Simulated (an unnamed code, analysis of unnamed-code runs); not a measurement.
# Te_Si (0) in a 64-atom cell of Si (Fd-3m), part 2 of 2

How does the lattice of Si (Fd-3m) respond to Te_Si at charge 0, and which states lie at the filling edge? The model is a cell of 64 host atoms with 1 Si taken out and 1 Te put in.

unnamed code; plane-wave PAW DFT, PBE; relaxation and single points of a defect supercell.

So far: Starting point; Geometry, PBE.

### 3. Single point

Level of this step: plane-wave PAW DFT, PBE; single point of a neutral defect supercell on the structure relaxed with PBE (unnamed code).

Defect states can disperse in a cell of this size, so the energy is taken again at a 2×2×2 shifted mesh, on the relaxed structure. This run also reports how far each state near the gap is spread, and the spin density at the nuclei.

The sampling is now a 2×2×2 shifted mesh.

Contents of q0_M2.point/input.yaml:

```yaml
crystal:
  checkpoint: "../q0_M2.relax_smeared.run"
  host: checkpoint
basis:
  ecutwfc: 420
  xc_grid: 2
hamiltonian:
  xc: pbe
kpoints:
  mp_grid: { grid: [2, 2, 2], shift: [0.5, 0.5, 0.5] }
magnetization:
  spin_polarized: true
  initial_magnetization: 2
  spin_locking: { lock_magnetization: hard }
scf:
  occupations: { method: fermi_dirac, width: 0.01 }
  max_iter: 80
output:
  forces: true
  eigenvalues: true
  charged_corrections:
    epsilon: 12.98
    static_epsilon: 12.98
    defect_position: [0.5, 0.5, 0.5]
  eigenstates: { localisation: true }
  populations: true
  efg: {}
  band_densities: [{ bands: [v1, v1] }, { bands: [c1, c1] }]
  write_density: true
  write_potential: true
  volumetric_format: npy
  elf: true
checkpoint:
  read: "../q0_M2.relax_smeared.run"
  write: "../q0_M2.point.run"
  compress: false
  write_wavefunctions: false
  write_every: 100000
```

Run with:

```console
dft run input.yaml --threads 4 --pin off --max-ram 8478MiB --backend cpu --events-out ev --progress --plain --runs-dir out
```

Numbers of over 12 decimals in the logs are rounded to 6 here.

The log of the run:

```text
[...]
crystal.checkpoint: the structure is that of <dir>, a `relax` run, at its step 6: its result, under pbe at a charge of 0 e; 64 atoms read, 0 with a starting moment; crystal.structure_sha256 for this input is
Te: output.efg is read without spin–orbit coupling, which moves field gradients at and beside such atoms by some per cent and up to a factor of two; PAW files take it under magnetization.noncollinear and magnetization.spin_orbit
[...]
Crystal: 64 atoms, lattice volume = 1309.210 Å³
Basis set: ecut = 420 eV, 25677 PW (Γ), exchange–correlation on 150×150×150 points (8 copies of the dense FFT grid, shifted against one another)
Bands: 199, of which v1, the nominal top of the filled ones, is band 134 counted from 1 (133 counted from 0)
Symmetry: 1 space group operations
[...]
k-points: 4 of 8 (time reversal used)
[...]
Stability of the state it starts from, as read at its close in the collinear treatment: not read negative (Ritz values of 1 − χ₀K, real part plus size of imaginary part, from 0.99 to 1.2, by its mixing steps under no symmetry); [...]
Starting moments: Σ|m| = 2 μB on 64 of 64 sites; this step starts from the density that it was given
[...]
iter 1 solved again at ethr=6.39e-5 eV; its pass at ethr=3.10e-3 eV (dr2=1.71e-1 eV) is discarded
SCF iter   1: F=—  HF=-47033.787216 eV  |F-HF|=—  |Δ(HF+E_count)|=         —  Δρ=1.58e-3 (↑1.58e-3 ↓1.37e-3)  dr2=1.64e-1  dr2_m=2.07e-3  M=2.000 μB ∫|m|=2.066 μB  β_m=0.30  ethr=6.39e-5  ⟨swp⟩=12.0  Hψ=12111  notcnv=0  defer=17
[...]
spin=Collinear: Resta preconditioning applied to the charge; magnetization (m = ρ↑ − ρ↓) channel mixes plain (no charge-response kernel on spin).
SCF iter   2: F=—  HF=-47033.773347 eV  |F-HF|=—  |Δ(HF+E_count)|=   1.39e-2  Δρ=1.18e-3 (↑1.18e-3 ↓1.02e-3)  dr2=9.32e-2  dr2_m=1.26e-3  M=2.000 μB ∫|m|=2.063 μB  β_m=0.65  ethr=6.13e-5  ⟨swp⟩=2.0  Hψ=1852  notcnv=0  defer=15
[...]
SCF iter   8: F=-47033.762769 eV  HF=-47033.762769 eV  |F-HF|=9.75e-10  |Δ(HF+E_count)|=   5.38e-8  Δρ=2.90e-7 (↑2.90e-7 ↓2.73e-7)  dr2=7.86e-9  dr2_m=7.72e-11  M=2.000 μB ∫|m|=2.051 μB  ethr=2.51e-11  ⟨swp⟩=8.9  Hψ=8894  notcnv=0
SCF 1 converged in 8 iterations: F = -47033.762769 eV  dr2 = 7.86e-9
[...]
SCF converged after 8 iterations
[...]
Magnetization: 2.0000 μB (135.0000 up, 133.0000 down)
Absolute magnetization: 2.0491 μB (∫|ρ↑−ρ↓|, with the PAW one-centre terms)
[...]
Per-site moments (μB) at R_I (Å): [(0.00265317, 0.977944), (0.00488219, 0.973217), (0.00471712, 0.973488), [... 61 left out ...]
Free energy (F): -47033.762769 eV
[...]
Internal energy: -47033.756140 eV  (E = F + TS)
E sigma→0 (E₀):  -47033.759455 eV
Entropy (-TS):   -0.006629 eV (-0.104 meV/atom)
Fermi energy:    6.921958 (↑ 7.066573, ↓ 6.321366) eV
[...]
--- Forces (eV/Å), atoms counted from 1 ---
  atom   1  Si     0.03445124    -0.03349920    -0.03812349
  atom   2  Si     0.08752186     0.04526067     0.04453393
  [... 13 atoms left out ...]
  atom  16  Si     0.09299660     0.12302539    -0.09007080
  [... 6 atoms left out ...]
  atom  23  Si     0.07634531    -0.07915433     0.11006870
  [... 3 atoms left out ...]
  atom  27  Si    -0.10799386    -0.01846464     0.10994358
  atom  28  Si    -0.10568083     0.10986143    -0.01825498
  [... 5 atoms left out ...]
  atom  34  Si    -0.01110850     0.06301972     0.06578159
  [... 3 atoms left out ...]
  atom  38  Si    -0.10893951     0.10790816     0.11300206
  [... 5 atoms left out ...]
  atom  44  Si    -0.06304989     0.06803199     0.01091501
  [... 12 atoms left out ...]
  atom  57  Te     0.16269430    -0.15856225    -0.15342205
  atom  58  Si     0.01639689     0.10776552     0.10985974
  [... 2 atoms left out ...]
  atom  61  Si    -0.11919762    -0.09455697    -0.08818528
  [... 3 atoms left out ...]
  max |Σ_I F_I| component: 9.58e-6 eV/Å
--- PAW observables at the nuclei: V_zz in 10²¹ V/m², potentials from the cell's mean, atoms counted from 1 ---
  [... 30 lines on atoms farther from the defect left out ...]
  atom  16  Si V_zz =    +7.622359   η = 0.0171   by run symmetry: allowed
            electrostatic potential = -1357.929621 V   contact ρ = 12812.999171 e/Å³   contact ρ_s (e/Å³): all electrons +0.341800, valence +0.344044
  [... 12 lines on atoms farther from the defect left out ...]
  atom  23  Si V_zz =    +7.552241   η = 0.0171   by run symmetry: allowed
[...]
atom  27  Si V_zz =    +0.716125   η = 0.1430   by run symmetry: allowed
[...]
atom  28  Si V_zz =    +0.708165   η = 0.1589   by run symmetry: allowed
[...]
atom  34  Si V_zz =    +0.802758   η = 0.2924   by run symmetry: allowed
[...]
atom  38  Si V_zz =    +7.399536   η = 0.0018   by run symmetry: allowed
[...]
atom  44  Si V_zz =    +0.802398   η = 0.3100   by run symmetry: allowed
[...]
atom  57  Te V_zz =    -1.304379   η = 0.1353   by run symmetry: allowed
[...]
atom  58  Si V_zz =    +0.717290   η = 0.1535   by run symmetry: allowed
[...]
atom  61  Si V_zz =    +7.607454   η = 0.0150   by run symmetry: allowed
[...]
--- Band table (eV; the first three rows and the last of 8) ---
[...]
[... further k-points left out ...]
--- Löwdin populations: 64 sites ---
  site symbol       q [e]    m [muB]
     0     Si      3.9648     0.0109
     1     Si      3.9634     0.0188
  [... 13 atoms left out ...]
    15     Si      3.9451     0.1170
  [... 6 atoms left out ...]
    22     Si      3.9456     0.1140
  [... 3 atoms left out ...]
    26     Si      3.9694     0.0211
    27     Si      3.9695     0.0211
  [... 5 atoms left out ...]
    33     Si      3.9672     0.0200
  [... 3 atoms left out ...]
    37     Si      3.9615     0.1258
  [... 5 atoms left out ...]
    43     Si      3.9673     0.0201
  [... 12 atoms left out ...]
    56     Te     15.6211     0.0739
    57     Si      3.9694     0.0211
  [... 2 atoms left out ...]
    60     Si      3.9451     0.1161
  [... 3 atoms left out ...]
  spilling = 0.009807 (of n_electrons = 268.000000)
--- Band densities, each state counted as filled ---
  window                                       electrons  max residual (eV)  cut levels
  bands: [v1, v1]                    1.000000 + 1.000000             2.5e-4           0
  bands: [c1, c1]                    1.000000 + 1.000000             3.5e-4           2
```

Wall time 3.8 min (4 threads of Arm Neoverse V2, shared host); peak memory 5.2 GiB.

Under PBE at a 2×2×2 shifted mesh the largest force component on this structure is 0.16 eV/Å, so it isn't at rest in these settings.

From eigenstates.tsv, first k-point; energies on the run's zero. The participation number counts the atoms that a state is spread over, of 64; bands count from 0.

| spin | band | energy (eV) | occupation | participation | largest share on | share |
| --- | --- | --- | --- | --- | --- | --- |
| down | 127 | 5.066 | 1.00 | 60.6 | Si6 | 0.03 |
| down | 128 | 5.375 | 1.00 | 52.8 | Si1 | 0.04 |
| down | 129 | 5.375 | 1.00 | 53.0 | Si1 | 0.04 |
| down | 130 | 5.402 | 1.00 | 53.5 | Si9 | 0.03 |
| down | 131 | 5.845 | 1.00 | 63.0 | Si33 | 0.02 |
| down | 132 | 5.846 | 1.00 | 63.1 | Si9 | 0.02 |
| down | 133 | 6.814 | 0.00 | 35.7 | Si38 | 0.07 |
| down | 134 | 7.093 | 0.00 | 62.1 | Te57 | 0.03 |
| down | 135 | 7.127 | 0.00 | 63.4 | Te57 | 0.02 |
| down | 136 | 7.380 | 0.00 | 52.3 | Si61 | 0.05 |
| down | 137 | 7.463 | 0.00 | 55.5 | Si38 | 0.05 |
| up | 129 | 5.359 | 1.00 | 52.8 | Si1 | 0.04 |
| up | 130 | 5.387 | 1.00 | 53.5 | Si33 | 0.03 |
| up | 131 | 5.828 | 1.00 | 63.0 | Si33 | 0.02 |
| up | 132 | 5.830 | 1.00 | 63.1 | Si9 | 0.02 |
| up | 133 | 6.694 | 1.00 | 31.9 | Si16 | 0.08 |
| up | 134 | 7.022 | 0.99 | 60.7 | Te57 | 0.03 |
| up | 135 | 7.084 | 0.14 | 63.2 | Te57 | 0.02 |
| up | 136 | 7.301 | 0.00 | 49.8 | Si61 | 0.06 |
| up | 137 | 7.391 | 0.00 | 52.0 | Si38 | 0.06 |
| up | 138 | 7.421 | 0.00 | 56.0 | Si23 | 0.04 |
| up | 139 | 7.575 | 0.00 | 55.0 | Si49 | 0.03 |

Löwdin populations of the atoms near the centre, and their excess over far atoms of the same element, which can also hold differences between inequivalent host sites (the log counts sites from 0):

| atom | distance from the centre (Å) | electrons | excess |
| --- | --- | --- | --- |
| Te57 | 0.07 | 15.621 | - |
| Si38 | 2.64 | 3.962 | -0.002 |
| Si23 | 2.68 | 3.946 | -0.018 |
| Si61 | 2.69 | 3.945 | -0.019 |
| Si16 | 2.69 | 3.945 | -0.019 |
| Si28 | 3.90 | 3.969 | 0.005 |
| Si27 | 3.90 | 3.969 | 0.005 |
| Si58 | 3.90 | 3.969 | 0.005 |

The largest moments in the atoms' spheres: Si38 0.04, Si16 0.04, Si61 0.04, Si23 0.04, Te57 0.03, Si9 0.01 μB.

Isotropic hyperfine couplings from the contact spin densities (Fermi contact term with core polarisation, no dipolar part), the largest:

| atom | isotope | distance from the centre (Å) | contact spin density (e/Å³) | A (MHz) |
| --- | --- | --- | --- | --- |
| Te57 | 125Te | 0.07 | 12.6 | -1323.2 |
| Si38 | 29Si | 2.64 | 0.656 | -43.2 |
| Si33 | 29Si | 7.73 | 0.400 | -26.3 |
| Si9 | 29Si | 7.73 | 0.400 | -26.3 |
| Si17 | 29Si | 7.73 | 0.399 | -26.3 |
| Si23 | 29Si | 2.68 | 0.345 | -22.7 |
| Si61 | 29Si | 2.69 | 0.343 | -22.6 |
| Si16 | 29Si | 2.69 | 0.342 | -22.5 |
| Si46 | 29Si | 4.54 | 0.341 | -22.4 |
| Si6 | 29Si | 4.54 | 0.340 | -22.4 |

Spin density in the ac plane at fractional y = 0.500, through the centre, with atoms of Si and Te within 0.45 Å of it.

Ten even steps from '0' (-5.63 × 1e-3 e/Å³) to '9' (7.81 × 1e-3 e/Å³), each cell a mean:
```
5554455555554444444444555555555
5544555555554444444444555555555
4445555555555444444444555665555
4455556655445544444444556666555
5555566554444555555444456655555
5555565444445555555554444555555
5555554456665555556655445555555
5555544456776655556776545555555
5555544456776655556776555555555
4445554556666677655676555555555
4444455555556898986556555555555
4444445555556960397445555554444
4444445555555884696445555554444
4444445556655689864455555555444
4444444556776554445666555555544
4444444456777655456666555445554
5544444445566655556655444444455
5555555444455555555554444455555
5555665445555555555554445665555
5556665555555555555544456776555
4556665555555554455554456666554
5555555555555554444554455555555
5555555555555554444455555555555
4555455555555544444444555554555
```
Columns run along a (10.9 Å), rows up along c (10.9 Å). Atoms in or near the plane, at fractional coordinates: Si at (0.00, 0.00), Si at (0.25, 0.25), Si at (0.00, 0.50), Si at (0.25, 0.75), Si at (0.50, 0.00), Si at (0.75, 0.25), Te at (0.50, 0.50), Si at (0.75, 0.75).

Valence density in the ac plane at fractional y = 0.500, through the centre, with atoms of Si and Te within 0.45 Å of it. It is the smooth field of the valence electrons, not physical close to the nuclei.

Ten steps, logarithmic in the rise over the least value, from '_' (0 e/Å³) to '@' (14 e/Å³), each cell a mean:
```
..::::::..____________..::::::..::::::..______________..::::::
::::::....____________....::::::::::::....__________....::::::
..............................................................
____......::::::::::::......________......::::::::::......____
______....::::::::::::....____________..::::::::::::::..______
______....::::....::::....____________..::::::....::::..______
______....::::....::::..______________..::::::..::::::..______
______....::::::::::::..______________....::::::::::::....____
..............................................................
::::::......__________....::------::....__________........::::
::::::::..____________..::==**####==::..______________..::::::
..::::::..____________..::++%%@@@@**--..______________..::::..
..::::::..____________..::==##@@%%++--..______________..::::::
::::::....____________....--==++==--::..____________....::::::
............................::::::............................
____........::::::::......____________......::::::::........__
______....::::::::::::..______________....::::::::::::..______
______....::::....::::..______________..::::::....::::..______
______....::::....::::....____________..::::::..::::::..______
______....::::::::::::....____________..::::::::::::::....____
..............................................................
::::::......________......::::::::::........______........::::
::::::::..____________....::::::::::::....____________..::::::
..::::::..____________..::::::....::::..______________..::::..
```
Columns run along a (10.9 Å), rows up along c (10.9 Å). Atoms in or near the plane, at fractional coordinates: Si at (0.00, 0.00), Si at (0.25, 0.25), Si at (0.00, 0.50), Si at (0.25, 0.75), Si at (0.50, 0.00), Si at (0.75, 0.25), Te at (0.50, 0.50), Si at (0.75, 0.75).

Electrostatic potential energy in the ac plane at fractional y = 0.500, through the centre, with atoms of Si and Te within 0.45 Å of it. With pseudopotentials it is smooth inside the atoms' cores, unlike the true potential.

Ten even steps from '_' (-49 eV) to '@' (10 eV), each cell a mean:
```
__::**@@@@@@@@@@@@@@@@@@@@##::____==%%@@@@@@@@@@@@@@@@@@%%==..
++##%%@@@@@@@@@@@@@@@@@@@@%%##++**##@@@@@@@@@@@@@@@@@@@@@@%%**
@@@@@@@@@@@@@@@@@@@@@@@@@@@@@@@@@@@@@@@@@@@@@@@@@@@@@@@@@@@@@@
@@@@@@@@@@@@%%%%%%%%@@@@@@@@@@@@@@@@@@@@@@@@%%%%%%%%@@@@@@@@@@
@@@@@@@@@@%%++::::++%%@@@@@@@@@@@@@@@@@@@@##==::--**%%@@@@@@@@
@@@@@@@@@@##::____::##@@@@@@@@@@@@@@@@@@%%++______--%%@@@@@@@@
@@@@@@@@@@##--____--##@@@@@@@@@@@@@@@@@@%%**::__..++%%@@@@@@@@
@@@@@@@@@@%%##****##@@@@@@@@@@@@@@@@@@@@@@%%##****%%@@@@@@@@@@
@@@@@@@@@@@@@@@@@@@@@@@@@@@@@@@@@@@@@@@@@@@@@@@@@@@@@@@@@@@@@@
%%%%@@@@@@@@@@@@@@@@@@@@@@%%##**##%%@@@@@@@@@@@@@@@@@@@@@@@@%%
::++##@@@@@@@@@@@@@@@@@@%%**##%%%%**##@@@@@@@@@@@@@@@@@@%%**--
__..++%%@@@@@@@@@@@@@@@@##**@@@@@@##**@@@@@@@@@@@@@@@@@@%%--__
__::**@@@@@@@@@@@@@@@@@@%%**@@@@@@**##@@@@@@@@@@@@@@@@@@%%==..
++##%%@@@@@@@@@@@@@@@@@@@@##******##%%@@@@@@@@@@@@@@@@@@@@%%**
@@@@@@@@@@@@@@@@@@@@@@@@@@@@%%%%%%@@@@@@@@@@@@@@@@@@@@@@@@@@@@
@@@@@@@@@@@@@@%%%%@@@@@@@@@@@@@@@@@@@@@@@@@@%%%%%%@@@@@@@@@@@@
@@@@@@@@@@%%**----**%%@@@@@@@@@@@@@@@@@@@@%%++--==##%%@@@@@@@@
@@@@@@@@@@##::____::##@@@@@@@@@@@@@@@@@@%%++______==%%@@@@@@@@
@@@@@@@@@@##::____--##@@@@@@@@@@@@@@@@@@%%**..__..==%%@@@@@@@@
@@@@@@@@@@%%##++++##%%@@@@@@@@@@@@@@@@@@@@%%**++**##@@@@@@@@@@
@@@@@@@@@@@@@@@@@@@@@@@@@@@@@@@@@@@@@@@@@@@@@@@@@@@@@@@@@@@@@@
%%%%@@@@@@@@@@@@@@@@@@@@@@@@%%%%%%%%@@@@@@@@@@@@@@@@@@@@@@@@%%
::++##@@@@@@@@@@@@@@@@@@@@%%++::--**%%@@@@@@@@@@@@@@@@@@%%**--
__..**%%@@@@@@@@@@@@@@@@@@**..____--%%@@@@@@@@@@@@@@@@@@%%--__
```
Columns run along a (10.9 Å; values clipped at the 3rd and 97th percentile), rows up along c (10.9 Å). Atoms in or near the plane, at fractional coordinates: Si at (0.00, 0.00), Si at (0.25, 0.25), Si at (0.00, 0.50), Si at (0.25, 0.75), Si at (0.50, 0.00), Si at (0.75, 0.25), Te at (0.50, 0.50), Si at (0.75, 0.75).

From the caveats of place-levels on the PBE run of this state at a 2×2×2 shifted mesh, each cut to its opening words:

- charge 0 (2 μB): its moments are held at its close (magnetization.spin_locking), by a field of 0.145 eV a Bohr magneton, and its energy and levels are of the state that this [...]

### 4. What came out

```json
{"charge": "0", "total moment": "2.00 μB, locked in the input", "energy over the lowest state of this charge, uncorrected": "0.26 eV", "energy gained in the first finished relaxation of this state as set up": "2.84 eV, from the randomly displaced start", "largest displacement from the ideal sites": "0.32 Å", "neighbours of Te57": "Si 2.66, Si 2.66, Si 2.66, Si 2.71, Si 3.84, Si 3.84, Si 3.84 Å", "move of Te57 off its site": "0.08 Å", "states at the filling edge": "filled in part"}
```

**Reading.** At charge 0 the cell relaxes by 2.84 eV from its start (a figure that depends in part on that start) in its first finished relaxation; after the last one (PBE) atoms stand up to 0.32 Å from the ideal sites. place-levels (PBE) holds charge 0 at 0 μB (lowest) and 2 μB (0.26 eV over the lowest), and puts (+1/0) at 0.49 eV and (0/−1) at 0.65 eV (with band filling) above the valence top, with a gap of 0.61 eV. Another run of this charge, with another spin or start, lies 0.26 eV lower under PBE at a 2×2×2 shifted mesh, so this is not the ground state. The energy fell by 2.837 eV from the randomly displaced start; against the sites as typed, Si16 ends farthest off, by 0.32 Å, once the mean shift is taken out. Under PBE at a 2×2×2 shifted mesh, some levels at the filling edge are filled in part, under a smearing of 0.01 eV. Under PBE the spin or a carrier reads as spread out; as far as it is, those hyperfine couplings shrink as the cell grows and aren't those of a centre alone. What this leaves open: PBE makes the gap too small and tends to spread out bound carriers; spin–orbit coupling, which can matter with heavy atoms, is left out; force components of up to 0.16 eV/Å remain in a run at the final settings.

[Logs are printed without paths, hosts, clocks, repeated set-up lines and the standing remarks that a program may print on its own settings, such as how far it seeks lower states.]

[Hosts, paths, dates, database ids (printed as entryN), source tags and the programs' standing remarks are cut or masked in the printed files.]

[A defect's name tells the site on which it was built; relaxed atoms can leave that site.]

[For some hosts the program warned that the k-mesh of the response run may be too coarse for force constants and the static dielectric constant; such warnings are not shown here.]
